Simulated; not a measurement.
# H_i (bond centre, by N) (+1) in a 54-atom cell of GaN (F-43m), part 2 of 2

Aim: the structure, spin and electronic states of H_i (bond centre, by N) in GaN (F-43m) with charge +1. The model is a cell of 54 host atoms with 1 H put in.

Plane-wave PAW DFT, r2SCAN; relaxation and single points of a defect supercell at fixed charge in a uniform background.

So far: Set-up; Relaxing the atoms, r2SCAN.

## 3. Single point

Level of this step: plane-wave PAW DFT, r2SCAN; single point of a charged defect supercell on the structure relaxed with r2SCAN; PAW set soft_1.

This run also reports how far each state near the gap is spread.

The input, qp1.point/input.yaml:

```yaml
crystal:
  checkpoint: "../qp1.relax.run"
  host: checkpoint
total_charge: 1
basis:
  ecutwfc: 500
  xc_grid: 2
hamiltonian:
  xc: r2scan
  pseudopotentials: { kind: paw, paw: { folder: soft_1 } }
kpoints:
  mp_grid: { grid: [2, 2, 2], shift: [0.5, 0.5, 0.5] }
scf:
  occupations: { method: fixed }
  max_iter: 60
output:
  forces: true
  eigenvalues: true
  charged_corrections:
    epsilon: 6.0
    static_epsilon: 10.56
    defect_position: [0.375, 0.541667, 0.375]
  eigenstates: { localisation: true }
  populations: true
  band_densities: [{ bands: [v1, v1] }, { bands: [c1, c1] }]
  write_density: true
  write_potential: true
  volumetric_format: npy
checkpoint:
  read: "../qp1.relax.run"
  write: "../qp1.point.run"
  compress: false
  write_wavefunctions: false
  write_every: 100000
```

Launch:

```bash
$ dft run input.yaml --threads 4 --pin off --max-ram 15073MiB --backend cpu --events-out ev --progress --plain --runs-dir out
```

Numbers of over 12 decimals in the logs are rounded to 6 here.

Log:

```text
[...]
crystal.checkpoint: the structure is that of <dir>, a `relax` run, at its step 15: its result, under r2scan at a charge of 1 e; 55 atoms read, 0 with a starting moment; crystal.structure_sha256 for this input is
[...]
Crystal: 55 atoms, lattice volume = 614.353 Å³
Basis set: ecut = 500 eV, 15593 PW (Γ), exchange–correlation on 144×144×144 points (8 copies of the dense FFT grid, shifted against one another)
Bands: 298, of which v1, the nominal top of the filled ones, is band 243 counted from 1 (242 counted from 0)
Symmetry: 1 space group operations
[...]
k-points: 4 of 8 (time reversal used)
[...]
Stability of the state it starts from, as read at its close in the unpolarized treatment: not read negative (Ritz values of 1 − χ₀K, real part plus size of imaginary part, from 1.0 to 1.4, by its mixing steps under no symmetry)
[...]
SCF iter   1: F=—  HF=-112787.695312 eV  |F-HF|=—  |Δ(HF+E_count)|=         —  Δρ=1.13e-6  dr2=8.47e-9  dr2_τ=5.11e-10  ethr=5.51e-12  ⟨swp⟩=3.0  Hψ=2930  notcnv=0
[...]
SCF iter   2: F=-112787.695312 eV  HF=-112787.695312 eV  |F-HF|=1.60e-9  |Δ(HF+E_count)|=   3.14e-9  Δρ=7.81e-7  dr2=4.08e-9  dr2_τ=7.24e-11  ethr=1.74e-12  ⟨swp⟩=6.0  Hψ=5859  notcnv=0
SCF 1 converged in 2 iterations: F = -112787.695312 eV  dr2 = 4.08e-9
[...]
SCF converged after 2 iterations
Free energy (F): -112787.695312 eV
[...]
Internal energy: -112787.695312 eV  (E = F + TS)
E sigma→0 (E₀):  -112787.695312 eV
Fermi energy:    9.390767 eV
[...]
--- Forces (eV/Å), atoms counted from 1 ---
  atom   1  Ga    -0.00025262     0.00057132    -0.00034547
  atom   2  N     -0.00106156     0.00070768    -0.00052886
  [... 13 atoms left out ...]
  atom  16  N      0.00039414     0.00003769     0.00048184
  [... 10 atoms left out ...]
  atom  27  Ga    -0.00414741    -0.00263849    -0.00402700
  atom  28  N     -0.00060289    -0.00122094    -0.00145744
  atom  29  Ga     0.00204720     0.00202410    -0.00328598
  [... 2 atoms left out ...]
  atom  32  N      0.00075781    -0.00009862     0.00026460
  atom  33  Ga     0.00263765    -0.00303291     0.00292667
  atom  34  N     -0.00276216     0.00141849    -0.00292811
  [... 10 atoms left out ...]
  atom  45  Ga    -0.00389638     0.00200070     0.00226395
  atom  46  N      0.00042490    -0.00231756    -0.00276058
  [... 8 atoms left out ...]
  atom  55  H      0.00057127     0.00328952     0.00107825
  max |Σ_I F_I| component: 8.50e-3 eV/Å
--- Charged-cell corrections in eV (Makov–Payne, q = +1.000 e, ε = 6.000 of the electrons, 10.560 with the ions) ---
[...]
E_corr1          = +0.407697  (monopole, q²α_M/2εL)
  F Makov-Payne    = n/a  (the rows are of the electrons' constant alone; dft place-levels tells what screens the charge)
[...]
--- Band table (eV) ---
[...]
[... further k-points left out ...]
--- Löwdin populations: 55 sites ---
  site symbol       q [e]
     0     Ga     12.1508
     1      N      5.7968
  [... 13 atoms left out ...]
    15      N      5.7982
  [... 10 atoms left out ...]
    26     Ga     12.1051
    27      N      5.7924
    28     Ga     12.1416
  [... 2 atoms left out ...]
    31      N      5.7982
    32     Ga     12.1416
    33      N      5.8025
  [... 10 atoms left out ...]
    44     Ga     12.1417
    45      N      5.8025
  [... 8 atoms left out ...]
    54      H      0.6831
  spilling = 0.001651 (of n_electrons = 486.000000)
--- Band densities, each state counted as filled ---
  window                                       electrons  max residual (eV)  cut levels
  bands: [v1, v1]                               2.000000             2.5e-9           1
  bands: [c1, c1]                               2.000000             1.1e-5           0
```

The job ended after 53 s (4 threads of Arm Neoverse V2, shared host; peak memory 4.3 GiB).

From eigenstates.tsv, first k-point; energies on the run's zero. The participation number counts the atoms that a state is spread over, of 55; bands count from 0.

```
spin  band  energy (eV)  occupation  participation  largest share on  share
both   237        8.680        2.00           30.2               N54   0.06
both   238        8.688        2.00           33.1               N12   0.04
both   239        8.928        2.00           36.5               N38   0.04
both   240        8.928        2.00           36.5               N14   0.04
both   241        9.391        2.00           34.0               N42   0.04
both   242        9.391        2.00           34.0               N18   0.04
both   243       12.252        0.00           53.8              Ga27   0.03
both   244       13.894        0.00           33.2              Ga27   0.11
both   245       14.046        0.00           47.8               N28   0.04
both   246       14.111        0.00           50.4              Ga33   0.03
both   247       14.111        0.00           50.4              Ga45   0.03
```

Under r2SCAN at the first k-point of a 2×2×2 shifted mesh, the highest filled state is spread over 34 of 55 atoms, and the lowest empty one, 2.86 eV above it, is spread over 54 of 55 atoms.

Löwdin populations of the atoms near the centre, and their excess over far atoms of the same element, which can also hold differences between inequivalent host sites (the log counts sites from 0):

```
atom  distance from the centre (Å)  electrons  excess
 N28                          0.93      5.792  -0.005
Ga33                          1.12     12.142  -0.008
 H55                          1.24      0.683       -
 N34                          2.44      5.803   0.006
 N32                          2.48      5.798   0.001
 N16                          2.49      5.798   0.001
Ga27                          2.51     12.105  -0.044
Ga45                          2.58     12.142  -0.008
```

Smooth density of the highest filled band in the bc plane at fractional x = 0.375, through the centre, with atoms of Ga and N within 0.45 Å of it.

Ten steps, logarithmic in the rise over the least value, from '0' (0.000 Å⁻³) to '9' (0.067 Å⁻³), each cell a mean:
```
410133214410123214410123214
210001101210000001211001001
332100012332100012443100012
565310013565310013566420013
578741002578742002589742002
258963100258974200268974200
014775211005886310015885310
201454323102465324201465324
410123212200133214410133214
210001100000001111210001101
343100001232100013443100012
566420001355310013566420012
479742000257642002589742001
258863100025763100268964100
004665200001554200004775210
201354223000233201101454324
410122213300011102310123214
210000001210000001210001001
443100002332100012332100013
576420012455310013565310013
589852001468742002478641002
269974200247974200258974100
015886310004786310015875310
202465324201455324201455324
```
Columns run along b (9.5 Å), rows up along c (9.5 Å). Atoms in or near the plane, at fractional coordinates: Ga at (0.00, 0.00), N at (0.08, 0.08), Ga at (0.00, 0.33), N at (0.09, 0.42), Ga at (0.00, 0.67), N at (0.08, 0.75), Ga at (0.33, 0.00), N at (0.42, 0.08), Ga at (0.33, 0.33), N at (0.42, 0.42), Ga at (0.32, 0.68), N at (0.42, 0.75), Ga at (0.67, 0.00), N at (0.75, 0.08) and more.

Smooth density of the lowest empty band in the bc plane at fractional x = 0.375, through the centre, with atoms of Ga and N within 0.45 Å of it.

Ten even steps from '_' (0.000 Å⁻³) to '@' (0.053 Å⁻³), each cell a mean:
```
____________________....______________________________
____________________......____________________________
______________________________________________________
__..________________....______________..______________
__::==::____________==++::____________--==::__________
__::++**::__________::****..__________::++++..________
____::==::____________::==::____________::--::________
______________________________________________________
______________________________________________________
______________________________________________________
______________________________________________________
____..______________....______________..______________
__::++--____....____--**==..__________--==::__________
__..**@@==__..::::__..++%%--__________::**##::____..__
____::**++..__::--::__..----____________::++--____....
________..____..__::::______________________..________
______________..____::::..____________________________
________________....::::....__________________________
________________________....__________________________
__....______________::..______________..______________
__--++::__________..++%%==____________--++::__________
__::++**::__________::####::__________::****::________
____::==::______..____..--::____________::--::________
______________________________________________________
```
Columns run along b (9.5 Å), rows up along c (9.5 Å). Atoms in or near the plane, at fractional coordinates: Ga at (0.00, 0.00), N at (0.08, 0.08), Ga at (0.00, 0.33), N at (0.09, 0.42), Ga at (0.00, 0.67), N at (0.08, 0.75), Ga at (0.33, 0.00), N at (0.42, 0.08), Ga at (0.33, 0.33), N at (0.42, 0.42), Ga at (0.32, 0.68), N at (0.42, 0.75), Ga at (0.67, 0.00), N at (0.75, 0.08) and more.

Electrostatic potential energy in the bc plane at fractional x = 0.375, through the centre, with atoms of Ga and N within 0.45 Å of it. With pseudopotentials it is smooth inside the atoms' cores, unlike the true potential.

Ten even steps from '0' (-29 eV) to '9' (35 eV), each cell a mean:
```
974566569974566569964566569
764566545764566545764566645
444566665444566665444566665
544566666544566666544566666
510256556510256666520256666
520035444520035545520035545
442124566442024455442024456
855555589745555479855555479
964566558854666569964566569
754566654544566545764566545
445566665545566665444566665
544566666544556666544566666
520256666530145666520256666
520025545540025555520035545
442124455454225444442024456
855555479745555458755555479
974565469964566558974566559
764566545754566655774566545
444566655444566665444566665
544566666544566666544566666
520256666520256666521256666
520035545520035545520035545
442124456443124455442024456
855555479855555479855555479
```
Columns run along b (9.5 Å; values clipped at the 3rd and 97th percentile), rows up along c (9.5 Å). Atoms in or near the plane, at fractional coordinates: Ga at (0.00, 0.00), N at (0.08, 0.08), Ga at (0.00, 0.33), N at (0.09, 0.42), Ga at (0.00, 0.67), N at (0.08, 0.75), Ga at (0.33, 0.00), N at (0.42, 0.08), Ga at (0.33, 0.33), N at (0.42, 0.42), Ga at (0.32, 0.68), N at (0.42, 0.75), Ga at (0.67, 0.00), N at (0.75, 0.08) and more.

## 4. A twin run

The first relaxation is repeated from another random start, with a change in its input.

The input, qp1.try0/input.yaml:

```yaml
crystal:
  lattice:
    - [0.0, 2.24909694, 2.24909694]
    - [2.24909694, 0.0, 2.24909694]
    - [2.24909694, 2.24909694, 0.0]
  atoms:
    - { symbol: Ga, position: [0.0, 0.0, 0.0] }
    - { symbol: "N", position: [0.25, 0.25, 0.25] }
  supercell: [3, 3, 3]
  defects: [{ interstitial: { symbol: H, position: [0.375, 0.541667, 0.375] } }]
total_charge: 1
basis:
  ecutwfc: 500
  xc_grid: 2
hamiltonian:
  xc: r2scan
  pseudopotentials: { kind: paw, paw: { folder: soft_1 } }
kpoints:
  mp_grid: { grid: [2, 2, 2], shift: [0.5, 0.5, 0.5] }
scf:
  occupations: { method: gaussian, width: 0.1 }
  max_iter: 60
output:
  forces: true
  charged_corrections:
    epsilon: 6.0
    static_epsilon: 10.56
    defect_position: [0.375, 0.541667, 0.375]
relax:
  f_tol: 0.02
  max_steps: 40
  random_displacement: { amplitude: 0.05, seed: 4895 }
```

Log:

```text
[...]
Crystal: 55 atoms, lattice volume = 614.353 Å³
Basis set: ecut = 500 eV, 15593 PW (Γ), exchange–correlation on 144×144×144 points (8 copies of the dense FFT grid, shifted against one another)
Bands: 298, of which v1, the nominal top of the filled ones, is band 243 counted from 1 (242 counted from 0)
Symmetry: 1 space group operations
k-points: 4 of 8 (time reversal used)
[...]
SCF iter   1: F=—  HF=-112793.781724 eV  |F-HF|=—  |Δ(HF+E_count)|=         —  Δρ=1.23e-1  dr2=7.23e1  dr2_τ=7.88e0  ethr=3.10e-3  ⟨swp⟩=5.0  Hψ=4049  notcnv=0  defer=20
[...]
SCF iter   3: F=—  HF=-112778.363976 eV  |F-HF|=—  |Δ(HF+E_count)|=   6.60e-1  Δρ=1.84e-2  dr2=1.64e0  dr2_τ=1.11e-1  ethr=2.09e-3  ⟨swp⟩=2.0  Hψ=1006  notcnv=0  defer=135
automatic band count: iteration 3 solves 281 bands in place of 298: the levels show a gap, and the empty bands left out lie too high to hold charge; the band table lists the bands solved (type scf.n_extra_bands for more)
SCF iter   4: F=—  HF=-112778.248426 eV  |F-HF|=—  |Δ(HF+E_count)|=   1.16e-1  Δρ=4.30e-3  dr2=6.53e-2  dr2_τ=3.56e-3  ethr=3.37e-4  ⟨swp⟩=2.5  Hψ=1980  notcnv=0  defer=135
[...]
SCF iter   9: F=-112778.287374 eV  HF=-112778.287375 eV  |F-HF|=1.06e-6  |Δ(HF+E_count)|=   2.54e-6  Δρ=1.92e-5  dr2=2.20e-6  dr2_τ=2.38e-7  ethr=2.06e-9  ⟨swp⟩=4.0  Hψ=3792  notcnv=0
SCF 1 converged in 9 iterations: F = -112778.287374 eV  dr2 = 2.20e-6
[...]
atom  28  N     -0.00126509    -0.00032415    -0.00200019
  atom  29  Ga    -0.00259299    -0.00177545     0.00260952
  [... 2 atoms left out ...]
  atom  32  N      0.00057615    -0.00060636     0.00063140
  atom  33  Ga    -0.00209061     0.00200356    -0.00314816
  atom  34  N      0.00077953    -0.00043668     0.00061662
  [... 10 atoms left out ...]
  atom  45  Ga     0.00040599    -0.00053788    -0.00118480
  [... 5 atoms left out ...]
  atom  51  Ga     0.00031777    -0.00122493    -0.00040213
  [... 3 atoms left out ...]
  atom  55  H     -0.00062951     0.00033034    -0.00118486
  max |Σ_I F_I| component: 1.01e-2 eV/Å
--- Charged-cell corrections in eV (Makov–Payne, q = +1.000 e, ε = 10.560) ---
[...]
E_corr1          = +0.231646  (monopole, q²α_M/2εL)
[...]
--- Band table (eV) ---
[...]
[... further k-points left out ...]
--- Relaxed structure (12 steps of the walk, 12 accepted, 0 SCFs on fresh bases) ---
  F+E_penalty+E_count = -112787.69830134 eV   max|allowed force component| = 3.158e-3 eV/Å
  atoms:
    - { symbol: Ga, position: [0.001480, 0.001505, -0.002056] }
    - { symbol: N, position: [0.083339, 0.085688, 0.082133] }
    [... 13 atoms left out ...]
    - { symbol: N, position: [0.085980, 0.752192, 0.414125] }
    [... 10 atoms left out ...]
    - { symbol: Ga, position: [0.335061, 0.326006, 0.322450] }
    - { symbol: N, position: [0.398404, 0.425039, 0.421463] }
    - { symbol: Ga, position: [0.335058, 0.326018, 0.682883] }
    [... 2 atoms left out ...]
    - { symbol: N, position: [0.419487, 0.753214, 0.078407] }
    - { symbol: Ga, position: [0.335107, 0.686501, 0.322405] }
    - { symbol: N, position: [0.419479, 0.753217, 0.415318] }
    [... 10 atoms left out ...]
    - { symbol: Ga, position: [0.675279, 0.332778, 0.329190] }
    [... 5 atoms left out ...]
    - { symbol: Ga, position: [0.669216, 0.670005, 0.330552] }
    [... 3 atoms left out ...]
    - { symbol: H, position: [0.265836, 0.469365, 0.465567] }
[key lines of the parts left out:]
SCF converged after 2 iterations
Free energy (F): -112787.698301 eV
Fermi energy:    10.826418 eV
```

Run time: 10 min. Hardware: 4 threads; peak memory 4.6 GiB; 41 min of CPU time.

What was changed: wide smearing. The energy moves by 3.0 meV alone, so this change doesn't matter here.

From the caveats of place-levels on the r2SCAN run of this state at a 2×2×2 shifted mesh, each cut to its opening words:

- charge +1: it parts from the run at its places by a charge that spreads by about 2.6 Å along one vector (1.3 Å or more is wide), by its potential at epsilon 6, taken for [...]
- charge +1: the far atoms show a dipole or second moment of the defect's charge, for which the correction takes or leaves out 0.053 eV: further moments aren't read, and [...]
- charge +1: its displacements don't fall off away from the defect: farther atoms stand 0.012 Å off the host's places

## 5. Summary of results

- charge: +1
- total moment: none, the run has no spin polarisation
- energy gained in the first finished relaxation of this state as set up: 11.40 eV, from the start as set up
- largest displacement from the places given at the start: 1.23 Å
- neighbours of H55: N 1.03, Ga 2.06, Ga 2.06, Ga 2.06, N 2.31, N 2.32, N 2.32 Å
- highest filled state at the first k-point: spread over 34 of 55 atoms
- lowest empty state at the first k-point: 2.86 eV above it, spread over 54 of 55 atoms

At charge +1 the cell relaxes by 11.40 eV from its start (a figure that depends in part on that start) in its first finished relaxation; after the last one (r2SCAN) atoms stand up to 1.23 Å from the places given at the start; at the first k-point the highest filled state is spread over 34 of 55 atoms and the lowest empty one lies 2.86 eV above it. place-levels (r2SCAN) holds charge +1 at 0 μB, and puts (+1/0) at 2.67 eV (with band filling) (no change of the lowest state) above the valence top, with a gap of 2.17 eV. The energy fell by 11.398 eV from the randomly displaced start; against the sites as typed, H55 ends farthest off, by 1.23 Å, once the mean shift is taken out. H55 ends 1.24 Å from where it was put, so the defect's name tells the start alone. Against a neutral run at the same places, place-levels reads the difference in charge as wide (2.59 Å where it is widest against the cell, wide from 1.35 Å); the carrier so read can be that of either run. What this leaves open: r2SCAN makes the gap too small and tends to spread out bound carriers.

[Logs are printed without paths, hosts, clocks, repeated set-up lines and the standing remarks that a program may print on its own settings, such as how far it seeks lower states.]

[Hosts, paths, dates, database ids (printed as entryN), source tags and the programs' standing remarks are cut or masked in the printed files.]

[A defect's name tells the site on which it was built; relaxed atoms can leave that site.]

[For some hosts the program warned that the k-mesh of the response run may be too coarse for force constants and the static dielectric constant; such warnings are not shown here.]
